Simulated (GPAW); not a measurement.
LiMoO2 (R-3m), O K edge of atom 2, with 3 Li at 2.05 Å and 3 Mo at 2.12 Å (distorted octahedral, site symmetry 3m). Method: GPAW, LDA, excited-electron core hole (neutral cell), 28-atom cell with 6.8 Å between holes, 4×4×4 k points, dipole transitions, Gaussian full width 0.9 eV up to 4 eV, rising linearly to 3.5 eV at 25 eV.

```
Mo O Li
1.0
     1.38464    0.79942    5.34983
    -1.38464    0.79942    5.34983
     0.00000   -1.59884    5.34983
Mo O Li
1 2 1
Direct
  0.00000 0.00000 0.00000
  0.75361 0.75361 0.75361
  0.24639 0.24639 0.24639
  0.50000 0.50000 0.50000
```

Energy from the lowest empty level; a common scale on which the isotropic spectrum has a mean of 1 over the first 20 eV.

```csv
E (eV),curve 1,curve 2
-2.0,0.00,0.00
-1.4,0.00,0.00
-0.8,0.02,0.02
-0.2,0.23,0.25
0.4,0.44,0.56
1.0,0.35,0.56
1.6,0.74,1.23
2.2,2.67,2.90
2.8,2.49,2.25
3.4,1.26,0.91
4.0,0.54,0.26
4.6,0.08,0.08
5.2,0.09,0.22
5.8,0.38,0.54
6.4,0.94,0.85
7.0,1.73,0.91
7.6,2.89,0.85
8.2,3.67,0.99
8.8,3.10,1.39
9.4,1.98,1.69
10.0,1.14,1.72
10.6,0.70,1.64
11.2,0.51,1.61
11.8,0.51,1.67
12.4,0.64,1.77
13.0,0.71,1.70
13.6,0.63,1.43
14.2,0.47,1.10
14.8,0.35,0.84
15.4,0.30,0.68
16.0,0.30,0.59
16.6,0.31,0.56
17.2,0.33,0.55
17.8,0.34,0.54
18.4,0.34,0.50
19.0,0.35,0.43
19.6,0.37,0.37
20.2,0.42,0.31
20.8,0.53,0.28
21.4,0.68,0.27
22.0,0.85,0.30
22.6,1.01,0.34
23.2,1.12,0.40
23.8,1.17,0.46
24.4,1.17,0.52
25.0,1.16,0.57
25.6,1.15,0.61
26.2,1.14,0.65
26.8,1.12,0.69
27.4,1.08,0.74
28.0,1.02,0.82
28.6,0.96,0.93
29.2,0.93,1.05
29.8,0.93,1.17
30.4,0.93,1.27
31.0,0.92,1.33
31.6,0.89,1.34
```

**Question.** The curves are for the electric vector along different Cartesian axes of the cell as given, averaged over the symmetry-equivalent atoms. Which is which?

Curve 1: along z (c), main maxima 0.4 eV (0.44), 2.5 eV (3.01), 8.2 eV (3.67) and 13.0 eV (0.71). Curve 2: along x (⊥ c) (the other in-plane axis gives the same curve within 3 %), main maxima 2.4 eV (3.05), 9.8 eV (1.73) and 12.6 eV (1.77). A K edge sees empty p states; the first features are O p mixed into the empty d states of the Mo neighbours, and the broad ones above probably into the cations' higher empty bands. Each direction probes the empty orbitals that point along it. The primitive cell holds an odd number of electrons, so a spin-paired run has to come out metallic; that is right for a metal, but some such compounds are magnetic or distorted insulators. The mesh is coarse (0.27 Å⁻¹ between points), so small maxima may be mesh ripples.

Run times and hardware (GPAW, LDA, LiMoO2, cutoff 500 eV), all on 4 MPI ranks of Intel Xeon 6975P-C (Granite Rapids), shared host:

| run | atoms | k-mesh | spectrum's k-mesh | empty bands | core hole | wall time |
| --- | --- | --- | --- | --- | --- | --- |
| SCF | 4 | 10×10×10 | – | – | – | 37 s |
| core-level spectrum | 28 | 3×3×3 | 4×4×4 | 186 | XCH | 5.2 min |

[Banner, clock and machine lines of the logs are left out without a mark of their own.]

[Logs are printed without paths, hosts, clocks, repeated set-up lines and the standing remarks that a program may print on its own settings, such as how far it seeks lower states.]

[Hosts, paths, dates, database ids (printed as entryN), source tags and the programs' standing remarks are cut or masked in the printed files.]

[Lists of maxima count a maximum above −3 eV only where it reaches 4 % of the highest in the window and stands out from its surroundings by 2 % of it (1.5 % where it reaches 55 %); shoulders and weaker maxima are passed over, and of the rest the first, up to two pre-edge ones and the few strongest are named.]
